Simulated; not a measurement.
# Tuning the hybrid under G0W0: Si3N4 (P6_3/m)

Aim: G0W0 for Si3N4 (P6_3/m) as the exact-exchange fraction of the start is raised.

Method: G0W0 on a series of starts, plane waves, PAW.

### Step 1. The structure

The structure is hexagonal, space group P6_3/m (No. 176). The conventional cell has a = 7.604 Å, b = 7.604 Å, c = 2.906 Å, α = 90.00°, β = 90.00°, γ = 120.00°. Si has 4 N at 1.73 to 1.74 Å nearest. Nearest to N lie 3 Si at 1.74 Å. Nearest to N lie 3 Si at 1.73 Å. Farther neighbours and most contacts between anions are not listed.

Structure file:

```cif
data_structure
_symmetry_space_group_name_H-M 'P 1'
_symmetry_Int_Tables_number 1
_cell_length_a 7.6044
_cell_length_b 7.6044
_cell_length_c 2.9063
_cell_angle_alpha 90.000
_cell_angle_beta 90.000
_cell_angle_gamma 120.000
_cell_volume 145.55
loop_
_atom_site_label
_atom_site_type_symbol
_atom_site_fract_x
_atom_site_fract_y
_atom_site_fract_z
_atom_site_occupancy
Si1 Si 0.76848 0.17456 0.25000 1
Si2 Si 0.59392 0.76848 0.75000 1
Si3 Si 0.82544 0.59392 0.25000 1
Si4 Si 0.23152 0.82544 0.75000 1
Si5 Si 0.40608 0.23152 0.25000 1
Si6 Si 0.17456 0.40608 0.75000 1
N7 N 0.03050 0.33024 0.25000 1
N8 N 0.70026 0.03050 0.75000 1
N9 N 0.66976 0.70026 0.25000 1
N10 N 0.96950 0.66976 0.75000 1
N11 N 0.29974 0.96950 0.25000 1
N12 N 0.33024 0.29974 0.75000 1
N13 N 0.66667 0.33333 0.25000 1
N14 N 0.33333 0.66667 0.75000 1
```

The cell and positions come from the Crystallography Open Database and are kept as given unless a step says otherwise.

### Step 2. Start PBE

Now the one-shot GW correction: screening in the RPA, then the self-energy of the levels asked for. This step takes PAW set soft_1 files.

This step: G0W0 on PBE, plane waves, PAW; PAW set soft_1.

input.yaml reads:

```yaml
crystal:
  lattice:
    - [7.6044, 0.0, 0.0]
    - [-3.8022, 6.5856035805, 0.0]
    - [0.0, 0.0, 2.9063]
  atoms:
    - { symbol: Si, position: [0.768477, 0.174557, 0.25] }
    - { symbol: Si, position: [0.59392, 0.768477, 0.75] }
    - { symbol: Si, position: [0.825443, 0.59392, 0.25] }
    - { symbol: Si, position: [0.231523, 0.825443, 0.75] }
    - { symbol: Si, position: [0.40608, 0.231523, 0.25] }
    - { symbol: Si, position: [0.174557, 0.40608, 0.75] }
    - { symbol: "N", position: [0.0305, 0.33024, 0.25] }
    - { symbol: "N", position: [0.70026, 0.0305, 0.75] }
    - { symbol: "N", position: [0.66976, 0.70026, 0.25] }
    - { symbol: "N", position: [0.9695, 0.66976, 0.75] }
    - { symbol: "N", position: [0.29974, 0.9695, 0.25] }
    - { symbol: "N", position: [0.33024, 0.29974, 0.75] }
    - { symbol: "N", position: [0.6666666667, 0.3333333333, 0.25] }
    - { symbol: "N", position: [0.3333333333, 0.6666666667, 0.75] }
kpoints:
  mp_grid: { grid: [3, 3, 4] }
hamiltonian:
  xc: pbe
  pseudopotentials: { kind: paw, paw: { folder: soft_1 } }
scf:
  occupations: { method: fixed }
gw:
  n_empty_bands: 607
  ecut_chi: 150.0
  qp_bands: [v4, c4]
  qp_kpoints: band_edges
  screening: { model: contour_deformation }
```

Run with:

```bash
> dft run input.yaml --threads 2 --pin off --max-ram 73728MiB --backend cuda --events-out ev --progress --plain --runs-dir out --devices 1 --max-vram 13GiB
```

Numbers of over 12 decimals in the logs are rounded to 6 here.

The log of the run:

```text
GPUs: using 1 of 1 available (devices: 1).
Engine: dft, x86_64-unknown-linux-gnu
Pseudopotentials: kind: paw
Pseudopotential: Si, paw, valence charge 4, recommended cutoff 420 eV (normal), soft_1/Si.paw
Pseudopotential: N, paw, valence charge 5, recommended cutoff 420 eV (normal), soft_1/N.paw
Functional definition: PBE
  parameter kappa = 0.804
  parameter beta = 0.066725
  exchange = pbe_x(kappa = kappa, mu = beta*pi^2/3)
  correlation = pbe_c(beta = beta)
device memory: the entry about to start is reckoned to put 1.7 GiB on a device that reports 47.3 GiB free (of which the cap on the GPU budget leaves the run 13.0 GiB)
GPU FFT provider: cuFFT
GPU libraries: cuBLAS 13.8.2, cuFFT 12.4.0, cuSOLVER 12.3.4
Crystal: 14 atoms, lattice volume = 145.546 Å³
Basis set: ecut = 420 eV, 2823 PW (Γ)
Bands: 46, of which v1, the nominal top of the filled ones, is band 32 counted from 1 (31 counted from 0)
Symmetry: 12 space group operations
Space group: P63/m (ITA 176), of the structure as read, at distance tolerance 5.3e-5 Å
k-points: 9 of 36
Non-local potential: Si, projectors of the file, l = 0: 2, l = 1: 2, l = 2: 1
Non-local potential: N, projectors of the file, l = 0: 2, l = 1: 2, l = 2: 1
PAW form: soft (Blöchl's): semilocal exchange-correlation on the pseudo side does not see the compensation charge
PAW one-centre angular grid: Si, 110 points (default); XC on 64 Gauss nodes
PAW one-centre angular grid: N, 110 points (default); XC on 64 Gauss nodes
Initial density: superposition of atomic densities (chi_scale 0.1, normalization cell, long waves kept (reshape's long-wave potential 0.02 eV rms))
Initial wavefunctions: pseudopotential atomic-orbital guess
GPU buffer pool allocated for 58320 grid points (all kernels)
GPU transforms: local potential and band sums: pruned to the plane-wave sphere, on 54×54×20
Functional: x = pbe(κ = 0.804, μ = 0.219515), c = pbe(β = 0.066725)
SCF iter   1: F=—  HF=-6913.295268 eV  |F-HF|=—  |Δ(HF+E_count)|=         —  Δρ=1.57e-1  dr2=3.74e1  ethr=3.10e-3  ⟨swp⟩=5.0  Hψ=1621  notcnv=0  defer=98
preconditioner: auto → Resta (q_TF=auto, 2.379 Å⁻¹)  ε∞=3.5  [insulator: Δε(μ)=6.053 eV  Ē_g=15.568 eV  n_scr=32 (ndim 8)  ℏωp=24.6 eV  f_vac=0.009  ε∞_Penn≈3.5]
SCF iter   2: F=—  HF=-6901.987923 eV  |F-HF|=—  |Δ(HF+E_count)|=    1.13e1  Δρ=4.97e-2  dr2=2.09e0  ethr=3.10e-3  ⟨swp⟩=3.6  Hψ=1110  notcnv=0  defer=94
SCF iter   3: F=—  HF=-6901.729278 eV  |F-HF|=—  |Δ(HF+E_count)|=   2.59e-1  Δρ=2.50e-2  dr2=5.07e-1  ethr=3.10e-3  ⟨swp⟩=1.0  Hψ=457  notcnv=0  defer=84
SCF iter   4: F=—  HF=-6901.713723 eV  |F-HF|=—  |Δ(HF+E_count)|=   1.56e-2  Δρ=2.19e-3  dr2=8.48e-3  ethr=7.92e-4  ⟨swp⟩=2.1  Hψ=396  notcnv=0  defer=104
SCF iter   5: F=—  HF=-6901.720958 eV  |F-HF|=—  |Δ(HF+E_count)|=   7.23e-3  Δρ=1.55e-3  dr2=3.52e-3  ethr=1.33e-5  ⟨swp⟩=2.9  Hψ=673  notcnv=0  defer=104
SCF iter   6: F=—  HF=-6901.720903 eV  |F-HF|=—  |Δ(HF+E_count)|=   5.45e-5  Δρ=3.91e-4  dr2=2.58e-4  ethr=5.50e-6  ⟨swp⟩=2.1  Hψ=625  notcnv=0  defer=104
SCF iter   7: F=—  HF=-6901.721065 eV  |F-HF|=—  |Δ(HF+E_count)|=   1.61e-4  Δρ=8.09e-5  dr2=1.59e-5  ethr=4.02e-7  ⟨swp⟩=2.0  Hψ=603  notcnv=0  defer=100
SCF iter   8: F=—  HF=-6901.721099 eV  |F-HF|=—  |Δ(HF+E_count)|=   3.46e-5  Δρ=2.05e-5  dr2=7.01e-7  ethr=2.48e-8  ⟨swp⟩=2.0  Hψ=669  notcnv=0  defer=90
SCF iter   9: F=-6901.721101 eV  HF=-6901.721101 eV  |F-HF|=2.17e-8  |Δ(HF+E_count)|=   1.59e-6  Δρ=2.76e-6  dr2=1.00e-8  ethr=1.56e-10  ⟨swp⟩=15.8  Hψ=2430  notcnv=0
SCF 1 converged in 9 iterations: F = -6901.721101 eV  dr2 = 1.00e-8
[...]
device memory: the entry about to start is reckoned to put 2.1 GiB on a device that reports 47.2 GiB free (of which the cap on the GPU budget leaves the run 13.0 GiB)
NSCF: frozen V_eff on 9 k-points
[...]
device memory: the entry about to start is reckoned to put 3.9 GiB on a device that reports 47.3 GiB free (of which the cap on the GPU budget leaves the run 13.0 GiB)
NSCF: frozen V_eff on 9 k-points
G₀W₀ screening: q 1/9
[... further progress lines ...]
device memory: the entry about to start is reckoned to put 0.6 GiB on a device that reports 55.8 GiB free (of which the cap on the GPU budget leaves the run 13.0 GiB)
NSCF: frozen V_eff on 1 k-points
device memory: the entry about to start is reckoned to put 0.6 GiB on a device that reports 55.8 GiB free (of which the cap on the GPU budget leaves the run 13.0 GiB)
NSCF: frozen V_eff on 1 k-points
SCF converged after 9 iterations
Free energy (F): -6901.721101 eV
Harris-Foulkes:  -6901.721101 eV  (|F-HF|=2.17e-8)
Internal energy: -6901.721101 eV  (E = F + TS)
E sigma→0 (E₀):  -6901.721101 eV
Fermi energy:    8.226900 eV
--- Per-component energies (eV) ---
  E_band       = 63.946927
  E_kinetic    = 1336.355470
  E_local      = -2030.166333  (includes V_loc(G=0)·N_el)
  E_nonlocal   = 405.664415
  E_hartree    = 719.157523
  E_xc         = -828.776731
  E_vxc        = -908.733567  (∫ρ·V_xc dr)
  E_paw        = -4099.010523  (= ΣΔE_a)
  E_vpaw       = -177.496320  (= ΣTr[D̂ρ^β])
  E_aug_tail   = 0.007446  (compensation charges beyond the density's cutoff)
  E_ewald      = -2404.952369
  E_smearing   = -0.000000  (= −TS)
  E_closure    = 0.000000  (closes the sum)
  Σ components = -6901.721101   (vs F -6901.721101, Δ=0.00e0)
--- Band table (eV; the first three rows and the last of 9) ---
  k-point 0: bands = [... 28 lower, 7.0100, 7.8383, 7.8965, 8.1033, 12.6213, 13.0378, 13.1921, 13.1921, ... 10 higher]
  k-point 1: bands = [... 28 lower, 6.7188, 6.9718, 6.9718, 8.2269, 13.9994, 13.9994, 14.8659, 15.0404, ... 10 higher]
  k-point 2: bands = [... 28 lower, 6.6665, 6.6665, 6.9516, 6.9516, 13.0170, 13.0170, 13.0170, 13.0170, ... 10 higher]
  k-point 8: bands = [... 28 lower, 6.8897, 6.8897, 7.1799, 7.1799, 13.3302, 13.3302, 14.1461, 14.1461, ... 10 higher]
--- G₀W₀: contour deformation, 6 samples at zero and on the imaginary axis and 1 off it, 36 q-points, 607 empty bands' worth ---
  eigenvalues of the whole cell's RPA ε∞ on this k-mesh (on a slab, of 1 + 4πα/V) = 3.9935, 3.9935, 4.2620; static W/v taken at q = 0 is 0.240650
  bands read: the sum over 639 bands ends inside a degenerate multiplet in 3 slots, whose members it reads at an even weight; the widest, k=2: bands 639 to 642 (counted from 1) at 1/4 each
  gw.qp_kpoints: band_edges: 8 of 9 stored k-points solved, in 1 pass; an edge of the gap read off the rows below is read off those points alone
    valence top: of the k-points left out ik 7 came nearest to being solved in a further pass, in band 32 (counted from 1, as in the quasiparticle table): it holds the edge there only if its correction is more favourable than any solved in that band by at least 0.789 eV; those differ by 0.168 eV
    conduction bottom: of the k-points left out ik 7 came nearest to being solved in a further pass, in band 33 (counted from 1, as in the quasiparticle table): it holds the edge there only if its correction is more favourable than any solved in that band by at least 0.856 eV; those differ by 0.168 eV
    ik  band        ε_KS         Σx   Σc(E_QP)       V_xc       Z   E_QP_lin       E_QP  E_QP is
     0    29      7.0100   -21.5623     3.1252   -17.4010  0.7928     5.9649     5.9739  root
     0    30      7.8383   -21.6516     3.2524   -17.4036  0.7885     6.8341     6.8427  root
     0    31      7.8965   -21.7688     3.1138   -17.6903  0.7896     6.9242     6.9318  root
     0    32      8.1033   -21.8963     3.2416   -17.6882  0.7890     7.1290     7.1368  root
     0    33     12.6213    -7.1588    -4.5244   -12.4840  0.8334    13.4263    13.4221  root
     0    34     13.0378    -8.5278    -4.2215   -13.4080  0.8287    13.6993    13.6965  root
     0    35     13.1921    -8.1400    -4.5619   -13.5837  0.8261    14.0793    14.0739  root
     0    36     13.1921    -8.1400    -4.5619   -13.5837  0.8261    14.0793    14.0739  root
     1    29      6.7188   -21.2080     3.3206   -16.7948  0.7875     5.6150     5.6263  root
     1    30      6.9718   -21.5024     3.1953   -17.2543  0.7909     5.9094     5.9190  root
     1    31      6.9718   -21.5024     3.1953   -17.2543  0.7909     5.9094     5.9190  root
     1    32      8.2269   -21.8897     3.0873   -17.8687  0.7910     7.2864     7.2932  root
     1    33     13.9994    -7.6423    -4.6559   -13.1229  0.8254    14.8290    14.8241  root
     1    34     13.9994    -7.6423    -4.6559   -13.1229  0.8254    14.8290    14.8241  root
[...]
8    32      7.1799   -21.2162     3.2250   -16.9342  0.7886     6.1130     6.1230  root
     8    33     13.3302    -7.9342    -4.5215   -13.2611  0.8280    14.1400    14.1356  root
     8    34     13.3302    -7.9342    -4.5215   -13.2611  0.8280    14.1400    14.1356  root
     8    35     14.1461    -6.9042    -4.5004   -12.1180  0.8296    14.8630    14.8594  root
     8    36     14.1461    -6.9042    -4.5004   -12.1180  0.8296    14.8630    14.8594  root
```

Elapsed: 26 s, on 1 × NVIDIA H100 80GB HBM3 (shared by 6 runs) with 2 threads of AMD EPYC 7R13 (Zen 3), shared host; peak memory 1.9 GiB; 36 s of CPU time.

The column dr2 measures how far the density is from self-consistency, as an energy; F and HF (Harris–Foulkes) agree once it is small.

Numbers from this step:

| Item | Value |
| --- | --- |
| bands summed | 639 |
| RPA ε∞ on this mesh (eigenvalues) | 3.994, 3.994, 4.262 |
| plane waves in the screening matrix | 611 |
| q-points in the mesh | 36 |
| G0W0 gap on the mesh | 6.129 eV |
| k of the valence top | 0, 0, 0.25 |
| k of the conduction bottom | 0, 0, 0 |
| starting gap on the mesh | 4.394 eV |
| Z at the valence top | 0.7910 |
| Z at the conduction bottom | 0.8334 |
| least direct G0W0 gap on the computed points | 6.285 eV |

The gap on the mesh goes from 4.39 eV to 6.13 eV, a correction of +1.73 eV. Between the two edge states, bare exchange in place of the xc potential would open the gap by 9.35 eV, and correlation takes back 7.61 eV.

### Step 3. Start PBE with 20 % exact exchange

The share of exact exchange in the start is moved, to follow start and result together. These starts are built on PBE, whatever the semilocal base run was.

This step: G0W0 on PBE with a share 0.2 of exact exchange, plane waves, PAW; PAW set soft_1.

Edit input.yaml of step 2 so:

```diff
@@ -23,3 +23,3 @@
 hamiltonian:
-  xc: pbe
+  xc: { exchange: pbe, correlation: pbe, exx: { coeff: 0.2 } }
   pseudopotentials: { kind: paw, paw: { folder: soft_1 } }
```

The log of the run:

```text
GPUs: using 1 of 1 available (devices: 1).
[...]
davidson cushion auto → on  (no smearing: the cushion is to keep the highest requested band from converging to the state above it; pin scf.eigensolver.cushion to override)
[...]
GPU FFT provider: cuFFT
GPU libraries: cuBLAS 13.8.2, cuFFT 12.4.0, cuSOLVER 12.3.4
Crystal: 14 atoms, lattice volume = 145.546 Å³
Basis set: ecut = 420 eV, 2823 PW (Γ)
Bands: 46, of which v1, the nominal top of the filled ones, is band 32 counted from 1 (31 counted from 0)
Symmetry: 12 space group operations
[...]
k-points: 9 of 36
[...]
GPU buffer pool allocated for 58320 grid points (all kernels)
[...]
SCF iter   1: F=—  HF=-6913.267695 eV  |F-HF|=—  |Δ(HF+E_count)|=         —  Δρ=1.57e-1  dr2=3.75e1  ethr=1.00e-1  ⟨swp⟩=4.8  Hψ=1563  notcnv=0
[...]
0    29      5.9151   -21.6588     2.7987   -18.5230  0.8207     5.5774     5.5780  root
     0    30      6.7503   -21.6978     2.9037   -18.5039  0.8169     6.4596     6.4601  root
     0    31      6.8240   -21.8094     2.7945   -18.7322  0.8179     6.5408     6.5412  root
     0    32      7.0263   -21.9191     2.8960   -18.7537  0.8173     6.7565     6.7570  root
     0    33     13.3399    -6.9830    -4.2358   -11.6029  0.8562    13.7247    13.7240  root
     0    34     13.7212    -7.7201    -3.9179   -11.8491  0.8547    13.9324    13.9321  root
     0    35     13.9521    -7.9148    -4.2767   -12.6335  0.8501    14.3950    14.3941  root
     0    36     13.9521    -7.9148    -4.2767   -12.6335  0.8501    14.3950    14.3941  root
[...]
8    33     14.0624    -7.6522    -4.2464   -12.2761  0.8516    14.4406    14.4399  root
     8    34     14.0624    -7.6522    -4.2464   -12.2761  0.8516    14.4406    14.4399  root
     8    35     14.8593    -6.5146    -4.1816   -10.9759  0.8541    15.1394    15.1389  root
     8    36     14.8593    -6.5146    -4.1816   -10.9759  0.8541    15.1394    15.1389  root
[key lines of the parts left out:]
Free energy (F): -6905.664849 eV
Fermi energy:    7.176171 eV
```

Elapsed: 95 s, on 1 × NVIDIA H100 80GB HBM3 (shared by 6 runs) with 2 threads; peak memory 2.2 GiB.

Numbers from this step:

- bands summed: 639
- RPA ε∞ on this mesh (eigenvalues): 3.386, 3.386, 3.574
- plane waves in the screening matrix: 611
- q-points in the mesh: 36
- G0W0 gap on the mesh: 6.812 eV
- k of the valence top: 0, 0, 0.25
- k of the conduction bottom: 0, 0, 0
- starting gap on the mesh: 6.164 eV
- Z at the valence top: 0.8191
- Z at the conduction bottom: 0.8562
- least direct G0W0 gap on the computed points: 6.967 eV

Against the run with 3×3×4 mesh, 607 empty bands, screening to 150 eV, PAW set soft_1 files on PBE, the gap moves by +0.68 eV, while the start moved by +1.77 eV.

### Step 4. Start PBE with 35 % exact exchange

This step: G0W0 on PBE with a share 0.35 of exact exchange, plane waves, PAW; PAW set soft_1.

Edit input.yaml of step 3 so:

```diff
@@ -23,3 +23,3 @@
 hamiltonian:
-  xc: { exchange: pbe, correlation: pbe, exx: { coeff: 0.2 } }
+  xc: { exchange: pbe, correlation: pbe, exx: { coeff: 0.35 } }
   pseudopotentials: { kind: paw, paw: { folder: soft_1 } }
```

The log of the run:

```text
GPUs: using 1 of 1 available (devices: 1).
[...]
GPU FFT provider: cuFFT
GPU libraries: cuBLAS 13.8.2, cuFFT 12.4.0, cuSOLVER 12.3.4
Crystal: 14 atoms, lattice volume = 145.546 Å³
Basis set: ecut = 420 eV, 2823 PW (Γ)
Bands: 46, of which v1, the nominal top of the filled ones, is band 32 counted from 1 (31 counted from 0)
Symmetry: 12 space group operations
[...]
k-points: 9 of 36
[...]
0    35     14.5280    -7.7613    -4.0825   -11.9282  0.8648    14.6125    14.6125  root
     0    36     14.5280    -7.7613    -4.0825   -11.9282  0.8648    14.6125    14.6125  root
[...]
8    33     14.6153    -7.4539    -4.0589   -11.5469  0.8661    14.6495    14.6495  root
     8    34     14.6153    -7.4539    -4.0589   -11.5469  0.8661    14.6495    14.6495  root
     8    35     15.3879    -6.2344    -3.9692   -10.1477  0.8691    15.3320    15.3320  root
     8    36     15.3879    -6.2344    -3.9692   -10.1477  0.8691    15.3320    15.3320  root
[key lines of the parts left out:]
Free energy (F): -6908.839711 eV
Fermi energy:    6.363880 eV
```

It took 85 s on 1 × NVIDIA H100 80GB HBM3 (shared by 6 runs) with 2 threads; peak memory 2.2 GiB; 1.7 min of CPU time.

This step gave:

```
bands summed                                 : 639
RPA ε∞ on this mesh (eigenvalues)            : 3.065, 3.065, 3.213
plane waves in the screening matrix          : 611
G0W0 gap on the mesh                         : 7.267 eV
k of the valence top                         : 0, 0, 0.25
k of the conduction bottom                   : 0, 0, 0
starting gap on the mesh                     : 7.519 eV
least direct G0W0 gap on the computed points : 7.418 eV
```

Against the run with 3×3×4 mesh, 607 empty bands, screening to 150 eV, PAW set soft_1 files on PBE with 20 % exact exchange, the gap moves by +0.45 eV, while the start moved by +1.36 eV.

### Step 5. Start PBE with 40 % exact exchange

This step: G0W0 on PBE with a share 0.4 of exact exchange, plane waves, PAW; PAW set soft_1.

Edit input.yaml of step 4 so:

```diff
@@ -23,3 +23,3 @@
 hamiltonian:
-  xc: { exchange: pbe, correlation: pbe, exx: { coeff: 0.35 } }
+  xc: { exchange: pbe, correlation: pbe, exx: { coeff: 0.4 } }
   pseudopotentials: { kind: paw, paw: { folder: soft_1 } }
```

The log of the run:

```text
GPUs: using 1 of 1 available (devices: 1).
[...]
GPU FFT provider: cuFFT
GPU libraries: cuBLAS 13.8.2, cuFFT 12.4.0, cuSOLVER 12.3.4
Crystal: 14 atoms, lattice volume = 145.546 Å³
Basis set: ecut = 420 eV, 2823 PW (Γ)
Bands: 46, of which v1, the nominal top of the filled ones, is band 32 counted from 1 (31 counted from 0)
Symmetry: 12 space group operations
[...]
k-points: 9 of 36
[...]
0    35     14.7209    -7.7125    -4.0212   -11.6945  0.8692    14.6818    14.6818  root
     0    36     14.7209    -7.7125    -4.0212   -11.6945  0.8692    14.6818    14.6818  root
[...]
8    33     14.8000    -7.3900    -3.9997   -11.3060  0.8704    14.7163    14.7163  root
     8    34     14.8000    -7.3900    -3.9997   -11.3060  0.8704    14.7163    14.7163  root
     8    35     15.5628    -6.1444    -3.9031    -9.8785  0.8736    15.3940    15.3939  root
     8    36     15.5628    -6.1444    -3.9031    -9.8785  0.8736    15.3940    15.3939  root
[key lines of the parts left out:]
Free energy (F): -6909.936654 eV
Fermi energy:    6.088961 eV
```

It took 68 s on 1 × NVIDIA H100 80GB HBM3 (shared by 6 runs) with 2 threads; peak memory 2.2 GiB; 80 s of CPU time.

This step gave:

- bands summed: 639
- RPA ε∞ on this mesh (eigenvalues): 2.975, 2.975, 3.112
- plane waves in the screening matrix: 611
- G0W0 gap on the mesh: 7.410 eV
- k of the valence top: 0, 0, 0.25
- k of the conduction bottom: 0, 0, 0
- starting gap on the mesh: 7.976 eV
- least direct G0W0 gap on the computed points: 7.559 eV

Against the run with 3×3×4 mesh, 607 empty bands, screening to 150 eV, PAW set soft_1 files on PBE with 35 % exact exchange, the gap moves by +0.14 eV, while the start moved by +0.46 eV.

[end of part 1 of 2]

[Paths, hosts, dates, memory and timing lines, banners, echoed tables and standing remarks are left out of the program output.]

[Logs are printed without paths, hosts, clocks, repeated set-up lines and the standing remarks that a program may print on its own settings, such as how far it seeks lower states.]

[Runs of the session that timed out or met a known fault of the program may be left out.]

[Cells called generated may have been cut or substituted from an entry of the Crystallography Open Database or the Materials Project.]

[Hosts, paths, dates, database ids (printed as entryN), source tags and the programs' standing remarks are cut or masked in the printed files.]
